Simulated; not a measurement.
**CsSnI3 (Pm-3m): following an unstable mode**

Wanted: the energy along a soft mode of CsSnI3 (Pm-3m) and the structure at the end.

Method: DFT PBEsol, scalar-relativistic, plane waves, PAW; PAW set soft_1.

Report form: the programs' logs are mostly left out.

The database entry behind the starting cell lists a temperature of 500 K, so it need not match the best structure at ambient conditions.

In doubt: the program warns that the response may not be converged on this k-mesh (step 2), which bears on dielectric and field responses.

**1. The structure**

The structure is cubic, space group Pm-3m (No. 221). Conventional cell: a = 6.137 Å, b = 6.137 Å, c = 6.137 Å, α = 90.00°, β = 90.00°, γ = 90.00°. Nearest to Cs lie 12 I at 4.34 Å. Nearest to Sn lie 6 I at 3.07 Å. Nearest to I lie 2 Sn at 3.07 Å and 4 Cs at 4.34 Å. Farther neighbours and most contacts between anions are not listed.

As a file:

```cif
data_structure
_symmetry_space_group_name_H-M 'P 1'
_symmetry_Int_Tables_number 1
_cell_length_a 6.1366
_cell_length_b 6.1366
_cell_length_c 6.1366
_cell_angle_alpha 90.000
_cell_angle_beta 90.000
_cell_angle_gamma 90.000
_cell_volume 231.09
loop_
_atom_site_label
_atom_site_type_symbol
_atom_site_fract_x
_atom_site_fract_y
_atom_site_fract_z
_atom_site_occupancy
Cs1 Cs 0.00000 0.00000 0.00000 1
Sn2 Sn 0.50000 0.50000 0.50000 1
I3 I 0.00000 0.50000 0.50000 1
I4 I 0.50000 0.00000 0.50000 1
I5 I 0.50000 0.50000 0.00000 1
```

**2. Response at finite wavevector**

The cell comes from relaxations at this level that are not shown. Stability and thermal properties need the whole zone. Linear response on a 2×2×2 q mesh gives force constants as far as a supercell of that size would.

Input file input.yaml:

```yaml
crystal:
  lattice:
    - [6.136567928, 0.0, 0.0]
    - [0.0, 6.136567928, 0.0]
    - [0.0, 0.0, 6.136567928]
  atoms:
    - { symbol: Cs, position: [0.0, 0.0, 0.0] }
    - { symbol: Sn, position: [0.5, 0.5, 0.5] }
    - { symbol: I, position: [0.0, 0.5, 0.5] }
    - { symbol: I, position: [0.5, 0.0, 0.5] }
    - { symbol: I, position: [0.5, 0.5, 0.0] }
kpoints:
  mp_grid: { grid: [6, 6, 6] }
hamiltonian:
  xc: pbesol
  pseudopotentials: { kind: paw, paw: { folder: soft_1 }, xc_functional: pbe }
scf:
  occupations: { method: gaussian, width: 0.01 }
output:
  eigenvalues: true
phonons:
  method: dfpt
  qmesh: [2, 2, 2]
  temperatures: { t_max: 1000, t_step: 50 }
  qpath:
    path:
      - [[0.0, 0.0, 0.0], [0.0, 0.5, 0.0], [0.5, 0.5, 0.0], [0.0, 0.0, 0.0], [0.5, 0.5, 0.5], [0.0, 0.5, 0.0]]
      - [[0.5, 0.5, 0.5], [0.5, 0.5, 0.0]]
    npoints: 10
```

Launch:

```console
dft run input.yaml --threads 4 --pin off --max-ram 10240MiB --backend cpu --events-out ev --progress --plain --runs-dir out
```

Run time: 8.5 min. Hardware: 4 threads of Arm Neoverse V2, shared host; peak memory 2.2 GiB; 33 min of CPU time.

Numbers from this step:

| Quantity | Value |
| --- | --- |
| gap on the k-mesh | 0.1124 eV |
| volume per atom | 46.22 Å³ |
| sum-rule residual before enforcement | 1.40e-4 eV/Å² |
| lowest frequency on the path | -20.41 cm⁻¹ |
| point group | m-3m |
| highest frequency on the path or at a solved wavevector | 124.3 cm⁻¹ |
| highest optical mode at the zone centre (no LO-TO term) | 66.08 cm⁻¹ |
| lowest optical zone-centre mode | -8.35 cm⁻¹ |
| lowest mode on the q mesh (acoustic modes at Γ apart) | -20.41 cm⁻¹ |

Frequencies (cm⁻¹) solved at each irreducible wavevector; negative means imaginary. Frequencies by wavevector, by row:

| q in reciprocal lattice units | star | mode 1 | mode 2 | mode 3 | mode 4 | mode 13 | mode 14 | mode 15 |
| --- | --- | --- | --- | --- | --- | --- | --- | --- |
| 0 0 0 | 1 | -8.3 | -8.3 | -8.3 | 0 | 66.1 | 66.1 | 66.1 |
| 0 0 -0.5 | 3 | 8 | 8 | 14.2 | 14.2 | 70.5 | 110.1 | 115.9 |
| 0 -0.5 -0.5 | 3 | -20.4 | 10.8 | 11.6 | 11.6 | 112.3 | 112.3 | 118.4 |
| -0.5 -0.5 -0.5 | 1 | -20.4 | -20.4 | -20.4 | 9.8 | 115 | 115 | 120.7 |

Interpolated from a 2×2×2 q mesh, with the LO-TO term (at Γ the limit along the path; where Γ stands inside the path, tables give the limit on arrival). The phonon branches at the labelled points (cm⁻¹):

```csv
point,branch 1,branch 2,branch 3,branch 4,branch 12,branch 13,branch 14,branch 15
Γ,-8,-8,0,0,25,66,66,123
halfway,3,3,11,11,68,68,71,124
X,8,8,14,14,70,70,110,116
halfway,-8,9,10,19,79,95,111,118
M,-20,11,12,12,108,112,112,118
halfway,7,7,14,17,73,77,87,122
Γ,-8,-8,0,0,25,66,66,123
halfway,9,9,9,14,79,90,90,120
R,-20,-20,-20,10,115,115,115,121
halfway,-10,-6,10,12,92,98,112,119
X,8,8,14,14,70,70,110,116
jump to R,-20,-20,-20,10,115,115,115,121
halfway,-20,-9,-9,10,108,114,114,120
M,-20,11,12,12,108,112,112,118
```

Symmetry leaves 4 wavevectors to solve. The lowest mode among them, the acoustic zeros apart, lies at q = (0, -0.5, -0.5) and is imaginary, 20.4i cm⁻¹, so the energy falls along it.

**3. The mode frozen in, largest atomic shift 0 Å**

The mode followed lies at q = (-0.5, -0.5, -0.5) with frequency 20.4i cm⁻¹ and is 3-fold degenerate, the softest among the wavevectors solved. At small amplitude the distorted cell has space group no. 167 by a symmetry search on the positions. The undistorted cell that holds it gives the zero of energy on the same k mesh.

System of this step: CsSnI3. It takes space group Pm-3m (No. 221, cubic). The conventional cell has a = 6.137 Å, b = 6.137 Å, c = 6.137 Å, α = 90.00°, β = 90.00°, γ = 90.00°. Nearest to Cs lie 12 I at 4.34 Å. Nearest to Sn lie 6 I at 3.07 Å. Nearest to I lie 2 Sn at 3.07 Å and 4 Cs at 4.34 Å. Farther neighbours and most contacts between anions are not listed.

input.yaml, the sections that differ from step 2:

```yaml
crystal:
  lattice:
    - [6.136567928, 6.136567928, 0.0]
    - [6.136567928, 0.0, 6.136567928]
    - [6.136567928, 0.0, -6.136567928]
  atoms:
    - { symbol: Cs, position: [0.0, 0.5, 0.5] }
    - { symbol: Cs, position: [0.0, 0.0, 0.0] }
    - { symbol: Sn, position: [0.5, 0.25, 0.75] }
    - { symbol: Sn, position: [0.5, 0.75, 0.25] }
    - { symbol: I, position: [0.5, 0.5, 0.0] }
    - { symbol: I, position: [0.5, 0.0, 0.5] }
    - { symbol: I, position: [0.0, 0.5, 0.0] }
    - { symbol: I, position: [0.0, 0.0, 0.5] }
    - { symbol: I, position: [0.5, 0.5, 0.5] }
    - { symbol: I, position: [0.5, 0.0, 0.0] }
output:
  forces: true
  stress: true
  eigenvalues: true
# kpoints, hamiltonian, scf: as in step 2
# phonons: removed
```

Elapsed: 8.8 s, on 4 threads; peak memory 1.4 GiB.

This step gave:

```
pressure                         : -0.05644 GPa
gap on the k-mesh                : 0.1152 eV
energy from the undistorted cell : 0 meV/atom
```

The run ends at a pressure of -0.06 GPa.

**4. The mode frozen in, largest atomic shift 0.45 Å**

The atoms are moved along the unstable eigenvector, the largest shift by 0.45 Å, with the cell fixed.

input.yaml, the sections that differ from step 3:

```yaml
crystal:
  lattice:
    - [6.136567928, 6.136567928, 0.0]
    - [6.136567928, 0.0, 6.136567928]
    - [6.136567928, 0.0, -6.136567928]
  atoms:
    - { symbol: Cs, position: [0.0, 0.5, 0.5] }
    - { symbol: Cs, position: [0.0, 0.0, 0.0] }
    - { symbol: Sn, position: [0.5, 0.25, 0.75] }
    - { symbol: Sn, position: [0.5, 0.75, 0.25] }
    - { symbol: I, position: [0.551852771, 0.448147229, 0.0] }
    - { symbol: I, position: [0.448147229, 0.051852771, 0.5] }
    - { symbol: I, position: [0.0, 0.551852771, 0.0] }
    - { symbol: I, position: [0.0, -0.051852771, 0.5] }
    - { symbol: I, position: [0.551852771, 0.5, 0.5] }
    - { symbol: I, position: [0.448147229, 0.0, 0.0] }
# kpoints, hamiltonian, scf, output: as in step 3
```

It took 17 s on 4 threads; peak memory 1.7 GiB; 68 s of CPU time.

This step gave:

```yaml
pressure: -0.2250 GPa
gap_on_the_k_mesh: 0.4016 eV
energy_from_the_undistorted_cell: -4.517 meV/atom
```

The energy, extrapolated to zero smearing, is -4.52 meV/atom against the undistorted cell.

The run ends at a pressure of -0.23 GPa, with forces up to 0.010 eV/Å.

**5. Energy along the mode, all amplitudes (two of the runs are shown above)**

An imaginary frequency means negative curvature, so the energy should fall and then rise again as anharmonic terms take over.

Numbers from this step:

- depth at the lowest point sampled: 4.517 meV/atom
- largest atomic shift at that point: 0.45 Å

Table of energy from the parent by largest atomic shift:

```
largest atomic shift (Å)  energy from the parent (meV/atom)
                   0.000                                  0
                   0.040                             -0.081
                   0.080                             -0.321
                   0.140                             -0.947
                   0.220                              -2.14
                   0.320                              -3.75
                   0.450                              -4.52
                   0.600                              0.222
```

Displacement at unit largest shift by atom:

```csv
atom,x (Å),y (Å),z (Å),size
Cs1,0.000,0.000,0.000,0.000
Cs2,0.000,0.000,0.000,0.000
Sn3,0.000,0.000,0.000,0.000
Sn4,0.000,0.000,0.000,0.000
I5,0.000,0.707,-0.707,1.000
I6,0.000,-0.707,0.707,1.000
I7,0.707,0.000,0.707,1.000
I8,-0.707,0.000,-0.707,1.000
I9,0.707,0.707,0.000,1.000
I10,-0.707,-0.707,0.000,1.000
```

The lowest of the steps tried is at 0.45 Å, 4.52 meV/atom below the parent; the bottom of the well need not coincide with a step.

**6. Relaxing from the distorted cell**

Starting from the lowest point found, all atoms and the cell are let go, so that strain and other modes of the same symmetry can join in.

Changes to input.yaml since step 4:

```diff
@@ -27 +27,6 @@
   eigenvalues: true
+relax:
+  adjacent_minimum: "off"
+  f_tol: 0.002
+  max_steps: 120
+  cell: { stress_tol: 0.03 }
```

The job ended after 87 s (4 threads; peak memory 1.7 GiB).

The steps of the relaxation:

```
step  energy less that of the first step (eV)  largest force component (eV/Å)  pressure (GPa)  volume (Å³)
   1                                   0.0000                          0.0073           -0.23       462.18
   2                                  -0.0060                          0.0038           -0.11       458.94
   3                                  -0.0106                          0.0034            0.04       454.95
   4                                  -0.0113                          0.0002            0.02       454.83
  5*                                  -0.0108                          0.0002            0.02       454.83
```

Relaxation steps marked * repeat the geometry before them on a plane-wave basis chosen anew for their cell, so energy and pressure can jump there.

The run keeps the 12 symmetry operations that it works with, so distortions that break them were not tested.

| conventional cell, symmetrised | before | after | change |
| --- | --- | --- | --- |
| a (Å) | 8.678 | 8.709 | +0.4 % |
| b (Å) | 8.678 | 8.709 | +0.4 % |
| c (Å) | 21.258 | 20.771 | -2.3 % |
| volume (Å³/atom) | 46.22 | 45.48 | -1.6 % |

The atoms that moved most (Å, as changes of fractional coordinates times the final cell):

```
atom      dx      dy      dz  length
  I8  -0.011   0.000  -0.011   0.016
  I7   0.011   0.000   0.011   0.016
 I10  -0.011  -0.011   0.000   0.016
  I9   0.011   0.011   0.000   0.016
  I6   0.000  -0.011   0.011   0.016
  I5   0.000   0.011  -0.011   0.016
```

Final coordinates:

```cif
data_structure
_symmetry_space_group_name_H-M 'P 1'
_symmetry_Int_Tables_number 1
_cell_length_a 8.7095
_cell_length_b 8.7095
_cell_length_c 8.5569
_cell_angle_alpha 90.000
_cell_angle_beta 59.408
_cell_angle_gamma 60.000
_cell_volume 454.83
loop_
_atom_site_label
_atom_site_type_symbol
_atom_site_fract_x
_atom_site_fract_y
_atom_site_fract_z
_atom_site_occupancy
Cs1 Cs 0.00000 0.50000 0.50000 1
Cs2 Cs 0.00000 0.00000 0.00000 1
Sn3 Sn 0.50000 0.25000 0.75000 1
Sn4 Sn 0.50000 0.75000 0.25000 1
I5 I 0.55368 0.44632 0.00000 1
I6 I 0.44632 0.05368 0.50000 1
I7 I 0.00000 0.55368 0.00000 1
I8 I 0.00000 0.94632 0.50000 1
I9 I 0.55368 0.50000 0.50000 1
I10 I 0.44632 0.00000 0.00000 1
```

This step gave:

| Property | Result |
| --- | --- |
| pressure | 0.02157 GPa |
| gap on the k-mesh | 0.3836 eV |
| volume per atom | 45.48 Å³ |

The distorted start has space group R-3c; the relaxation ends in R-3c.

**7. The new phase in its own primitive cell**

The relaxed structure is symmetrised, reduced to its primitive cell and relaxed tightly, as its phonons need.

Input file input.yaml:

```yaml
crystal:
  lattice:
    - [4.3547441626, 2.5142127146, 6.923585038]
    - [-4.3547441626, 2.5142127146, 6.923585038]
    - [0.0, -5.0284254291, 6.923585038]
  atoms:
    - { symbol: Cs, position: [0.25, 0.25, 0.25] }
    - { symbol: Cs, position: [0.75, 0.75, 0.75] }
    - { symbol: Sn, position: [0.5, 0.5, 0.5] }
    - { symbol: Sn, position: [0.0, 0.0, 0.0] }
    - { symbol: I, position: [0.75, 0.3036826449, 0.1963173551] }
    - { symbol: I, position: [0.25, 0.6963173551, 0.8036826449] }
    - { symbol: I, position: [0.3036826449, 0.1963173551, 0.75] }
    - { symbol: I, position: [0.6963173551, 0.8036826449, 0.25] }
    - { symbol: I, position: [0.8036826449, 0.25, 0.6963173551] }
    - { symbol: I, position: [0.1963173551, 0.75, 0.3036826449] }
kpoints:
  mp_grid: { grid: [6, 6, 6] }
hamiltonian:
  xc: pbesol
  pseudopotentials: { kind: paw, paw: { folder: soft_1 }, xc_functional: pbe }
scf:
  occupations: { method: fixed }
output:
  forces: true
  stress: true
  eigenvalues: true
relax:
  adjacent_minimum: "off"
  f_tol: 0.001
  max_steps: 60
  cell: { stress_tol: 0.01 }
```

Wall time 72 s (4 threads); peak memory 1.7 GiB; 4.8 min of CPU time.

Little changed from the start: no atom moved by 0.005 Å and no cell edge by 0.1 %.

This step gave:

| Item | Value |
| --- | --- |
| pressure | -0.001654 GPa |
| gap on the k-mesh | 0.3896 eV |
| volume per atom | 45.54 Å³ |
| direct gap on mesh | 0.3896 eV |

The largest force component left is 0.079 meV/Å and the pressure is -0.002 GPa, within the tolerances set. The cell now holds 45.54 Å³/atom.

**8. Modes of the new phase, occupations fixed**

A relaxed structure may still be a saddle point, so its zone-centre modes are computed. The response to a homogeneous field gives the Born charges and the dielectric tensor.

Input file input.yaml:

```yaml
crystal:
  lattice:
    - [4.3580716462, 2.5161338381, 6.92112261]
    - [-4.3580716462, 2.5161338381, 6.92112261]
    - [0.0, -5.0322676761, 6.92112261]
  atoms:
    - { symbol: Cs, position: [0.25, 0.25, 0.25] }
    - { symbol: Cs, position: [0.75, 0.75, 0.75] }
    - { symbol: Sn, position: [0.5, 0.5, 0.5] }
    - { symbol: Sn, position: [0.0, 0.0, 0.0] }
    - { symbol: I, position: [0.75, 0.3036514222, 0.1963485778] }
    - { symbol: I, position: [0.25, 0.6963485778, 0.8036514222] }
    - { symbol: I, position: [0.3036514222, 0.1963485778, 0.75] }
    - { symbol: I, position: [0.6963485778, 0.8036514222, 0.25] }
    - { symbol: I, position: [0.8036514222, 0.25, 0.6963485778] }
    - { symbol: I, position: [0.1963485778, 0.75, 0.3036514222] }
kpoints:
  mp_grid: { grid: [6, 6, 6] }
hamiltonian:
  xc: pbesol
  pseudopotentials: { kind: paw, paw: { folder: soft_1 }, xc_functional: pbe }
scf:
  occupations: { method: fixed }
output:
  eigenvalues: true
phonons:
  method: dfpt
  dielectric: true
  rigid_motions: translations
```

Wall time 6 min (4 threads); peak memory 8.3 GiB.

The run was cut off at the time limit after its SCF cycle had converged; no result of it is taken.

The program's message: “Warning:”

**9. Summary of results**

* unstable mode of the parent: q = (-0.5, -0.5, -0.5), 20i cm⁻¹
* depth at the lowest point sampled: 4.52 meV/atom
* largest atomic shift at that point: 0.45 Å
* space group reached (within 0.01 Å): R-3c
* energy gained over the parent (first relaxation, on the mesh of the frozen mode): 5.60 meV/atom
* volume per atom, phase reached: 45.5 Å³
* gap on the k-mesh, phase reached: 0.390 eV

Along this mode the structure falls into R-3c, 5.60 meV/atom below the parent. At the parent's cell the well is 4.517 meV/atom deep on the steps tried, with its lowest point at a shift of 0.45 Å. Relaxing atoms and cell changes the gain by +1.08 meV/atom against the lowest step (energies at zero smearing). The modes of the phase reached were not computed on this path. Of the 3 patterns followed to their end from this parent, this one ends 2.40 meV/atom above the lowest, P4/mbm. Each path keeps the symmetry of its pattern, so a lower phase may lie along a pattern not tried. In at least one run the field response is not settled by the k meshes in reach, so its dielectric tensor, Born charges and longitudinal modes are rough. The program warns that the k mesh may not settle the response. Spin-orbit coupling is left out, which can matter for the heavy elements here. The PAW files were made for PBE and serve the other functionals too.

[Logs are printed without paths, hosts, clocks, repeated set-up lines and the standing remarks that a program may print on its own settings, such as how far it seeks lower states.]

[Hosts, paths, dates, database ids (printed as entryN), source tags and the programs' standing remarks are cut or masked in the printed files.]
